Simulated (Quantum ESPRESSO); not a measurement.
# AlFe3C: energy against a fixed spin moment, part 2 of 2

How stiff is the total moment of AlFe3C, and does E(M) have further minima?

Quantum ESPRESSO 7.5; PBE; plane waves with GBRV 1.5 PBE potentials, no spin-orbit coupling.

So far, absolute magnetization (μB): step 2 (No moment imposed) 3.94.

## (4) Moment fixed at 0.84 μB

pw.in

```
&CONTROL
  calculation = 'scf'
  prefix = 'pwscf'
  outdir = './tmp'
  pseudo_dir = './pseudo'
  disk_io = 'nowf'
  tprnfor = .true.
  tstress = .true.
/
&SYSTEM
  ibrav = 0
  celldm(1) = 8
  nat = 5
  ntyp = 3
  ecutwfc = 40
  ecutrho = 280
  nbnd = 40
  occupations = 'smearing'
  smearing = 'fd'
  degauss = 0.00734986
  nspin = 2
  starting_magnetization(1) = 0
  starting_magnetization(2) = 0.0175
  starting_magnetization(3) = 0
  tot_magnetization = 0.84
/
&ELECTRONS
  conv_thr = 1d-08
  electron_maxstep = 150
  mixing_beta = 0.3
/
ATOMIC_SPECIES
Al     26.9815 al_pbe_v1.uspp.F.UPF
Fe     55.8450 fe_pbe_v1.5.uspp.F.UPF
C      12.0110 c_pbe_v1.2.uspp.F.UPF
CELL_PARAMETERS alat
   0.8952046880319    0.0000000000000    0.0000000000000
   0.0000000000000    0.8952046880319    0.0000000000000
   0.0000000000000    0.0000000000000    0.8952046880319
ATOMIC_POSITIONS crystal
Al      0.0000000000    0.0000000000    0.0000000000
Fe      0.0000000000    0.5000000000    0.5000000000
Fe      0.5000000000    0.5000000000    0.0000000000
Fe      0.5000000000    0.0000000000    0.5000000000
C       0.5000000000    0.5000000000    0.5000000000
K_POINTS automatic
8 8 8 0 0 0
```

Started as:

```
OMP_NUM_THREADS=1 mpirun -n 2 pw.x -nk 2 -in pw.in > pw.out
```

What it wrote:

```text
     [... lines left out ...]
Program PWSCF v.7.5 starts
     [... lines left out ...]
     number of atoms/cell      =            5
     [... lines left out ...]
     number of electrons       =        55.00 (up:  27.92, down:  27.08)
     number of Kohn-Sham states=           40
     kinetic-energy cutoff     =      40.0000  Ry
     charge density cutoff     =     280.0000  Ry
     scf convergence threshold =      1.0E-08
     [... lines left out ...]
     48 Sym. Ops., with inversion, found
     [... lines left out ...]
     number of k points=    35  Fermi-Dirac smearing, width (Ry)=  0.0073
     [... lines left out ...]
     iteration # 14     ecut=    40.00 Ry     beta= 0.30
     [... lines left out ...]
     Magnetic moment per site  (integrated on atomic sphere of radius R)
     atom   1 (R=0.261)  charge=  1.4367  magn= -0.0262
     atom   2 (R=0.185)  charge= 13.0046  magn=  0.2787
     atom   3 (R=0.185)  charge= 13.0046  magn=  0.2787
     atom   4 (R=0.185)  charge= 13.0046  magn=  0.2787
     atom   5 (R=0.185)  charge=  2.9522  magn= -0.0270
     [... lines left out ...]
     the spin up/dw Fermi energies are    14.9898   15.0875 ev
!    total energy              =    -769.28764300 Ry
     estimated scf accuracy    <          7.0E-09 Ry
     smearing contrib. (-TS)   =      -0.01499907 Ry
     [... lines left out ...]
     total magnetization       =     0.84 Bohr mag/cell
     absolute magnetization    =     1.01 Bohr mag/cell
     convergence has been achieved in  14 iterations
     [... lines left out ...]
     Total force =     0.000000     Total SCF correction =     0.000000
     [... lines left out ...]
          total   stress  (Ry/bohr**3)                   (kbar)     P=     -107.06
     [... lines left out ...]
```

The job ended after 52 s (2 MPI ranks of Arm Neoverse V1, shared host; peak memory 0.23 GiB; 1.7 min of CPU time).

Spin moment in the atom's sphere by atom:

```tsv
atom	spin moment in the atom's sphere (μB)
Al1	-0.026
Fe2	0.279
Fe3	0.279
Fe4	0.279
C5	-0.027
```

Read from the output:

```
magnetization                                 : 0.84 μB
absolute magnetization                        : 1.011 μB
half the difference of the two Fermi energies : -48.9 meV
```

## (5) Moment fixed at 1.68 μB

Edit pw.in of step 4 so:

```diff
@@ -16,3 +16,3 @@
   ecutrho = 280
-  nbnd = 40
+  nbnd = 41
   occupations = 'smearing'
@@ -22,5 +22,5 @@
   starting_magnetization(1) = 0
-  starting_magnetization(2) = 0.0175
+  starting_magnetization(2) = 0.035
   starting_magnetization(3) = 0
-  tot_magnetization = 0.84
+  tot_magnetization = 1.68
 /
```

What it wrote:

```text
     [... lines left out ...]
Program PWSCF v.7.5 starts
     [... lines left out ...]
     number of atoms/cell      =            5
     [... lines left out ...]
     number of electrons       =        55.00 (up:  28.34, down:  26.66)
     number of Kohn-Sham states=           41
     kinetic-energy cutoff     =      40.0000  Ry
     charge density cutoff     =     280.0000  Ry
     scf convergence threshold =      1.0E-08
     [... lines left out ...]
     48 Sym. Ops., with inversion, found
     [... lines left out ...]
     number of k points=    35  Fermi-Dirac smearing, width (Ry)=  0.0073
     [... lines left out ...]
     iteration # 13     ecut=    40.00 Ry     beta= 0.30
     [... lines left out ...]
     Magnetic moment per site  (integrated on atomic sphere of radius R)
     atom   1 (R=0.261)  charge=  1.4390  magn= -0.0524
     atom   2 (R=0.185)  charge= 13.0053  magn=  0.5637
     atom   3 (R=0.185)  charge= 13.0053  magn=  0.5637
     atom   4 (R=0.185)  charge= 13.0053  magn=  0.5637
     atom   5 (R=0.185)  charge=  2.9517  magn= -0.0555
     [... lines left out ...]
     the spin up/dw Fermi energies are    15.0609   15.1677 ev
!    total energy              =    -769.29085774 Ry
     estimated scf accuracy    <          2.0E-09 Ry
     smearing contrib. (-TS)   =      -0.01451174 Ry
     [... lines left out ...]
     total magnetization       =     1.68 Bohr mag/cell
     absolute magnetization    =     2.04 Bohr mag/cell
     convergence has been achieved in  13 iterations
     [... lines left out ...]
     Total force =     0.000000     Total SCF correction =     0.000000
     [... lines left out ...]
          total   stress  (Ry/bohr**3)                   (kbar)     P=      -98.92
     [... lines left out ...]
```

Wall time 51 s (2 MPI ranks); peak memory 0.23 GiB.

Numbers from this step:

* magnetization: 1.68 μB
* absolute magnetization: 2.042 μB
* half the difference of the two Fermi energies: -53.4 meV
* largest moment: 0.5637 μB

## (6) An input with a fault

One input was spoiled on purpose, to see how the program answers.

Edit pw.in of step 5 so:

```diff
@@ -11,3 +11,2 @@
   ibrav = 0
-  celldm(1) = 8
   nat = 5
@@ -22,5 +21,4 @@
   starting_magnetization(1) = 0
-  starting_magnetization(2) = 0.035
+  starting_magnetization(2) = 0.175
   starting_magnetization(3) = 0
-  tot_magnetization = 1.68
 /
@@ -28,3 +26,3 @@
   conv_thr = 1d-08
-  electron_maxstep = 150
+  electron_maxstep = 50
   mixing_beta = 0.3
@@ -35,6 +33,6 @@
 C      12.0110 c_pbe_v1.2.uspp.F.UPF
-CELL_PARAMETERS alat
-   0.8952046880319    0.0000000000000    0.0000000000000
-   0.0000000000000    0.8952046880319    0.0000000000000
-   0.0000000000000    0.0000000000000    0.8952046880319
+CELL_PARAMETERS angstrom
+   3.7897753600    0.0000000000    0.0000000000
+   0.0000000000    3.7897753600    0.0000000000
+   0.0000000000    0.0000000000    3.7897753600
 ATOMIC_POSITIONS crystal
@@ -46,2 +44,2 @@
 K_POINTS automatic
-8 8 8 0 0 0
+0 8 8 0 0 0
```

What it wrote:

```text
     [... lines left out ...]
Program PWSCF v.7.5 starts
     Error in routine card_kpoints (1):
     invalid values for nk1, nk2, nk3
 %%%%%%%%%%%%%%%%%%%%%%%%%%%%%%%%%%%%%%%%%%%%%%%%%%%%%%%%%%%%%%%%%%%%%%%%%%%%%%
     stopping ...
```

Wall time 0.48 s (2 MPI ranks); peak memory 0.05 GiB.

The program refused the input before any cycle.

The program's message: “card_kpoints (1): invalid values for nk1, nk2, nk3”

The fault put into the input: a mesh with a zero.

## (7) The curve

The runs not shown differ in the target, the start and the number of states alone. The point at 3.24 μB is the free run, entered with slope zero.

Energy over the lowest against total spin moment:

```tsv
total spin moment (μB a cell)	energy over the lowest (meV a cell)
0.00	143
0.84	118
1.68	74.3
2.52	26.9
3.24	0
3.36	0.903
4.20	39.7
5.04	122
```

Table of dE/dM by total spin moment:

```tsv
total spin moment (μB a cell)	dE/dM (meV/μB)
0.00	0.0122
0.84	-48.9
1.68	-53.4
2.52	-57.2
3.24	0
3.36	14.6
4.20	70.8
5.04	129
```

The largest site moment by total spin moment:

```tsv
total spin moment (μB a cell)	largest site moment (μB)
0.00	9.2e-6
0.84	0.279
1.68	0.564
2.52	0.852
3.24	1.09
3.36	1.13
4.20	1.39
5.04	1.64
```

## (8) Outcome

```yaml
moment_of_the_free_run: 3.24 μB a cell
energy_at_zero_total_moment: 143 meV a cell over the lowest
delta_e_delta_m2_from_the_lowest_point_to_4p20_and_to_2p52_mu_b: 43 and 52 meV/μB²
```

**Reading.** At zero total moment the site moments vanish, so the 143 meV a cell is the energy of forming them. The points show one minimum alone. All runs start parallel; opposed orders may lie lower. Energies are free energies at an electronic temperature of 1160 K, which lowers moments and differences where the moments are itinerant.

[Logs and program files are shortened in this print: banners, set-up blocks, solver, clock and traceback lines can be left out without a mark of their own.]

[Logs are printed without paths, hosts, clocks, repeated set-up lines and the standing remarks that a program may print on its own settings, such as how far it seeks lower states.]

[Hosts, paths, dates, database ids (printed as entryN), source tags and the programs' standing remarks are cut or masked in the printed files.]

[Where a cell is said to come from a database of computed structures, the database is the Materials Project.]
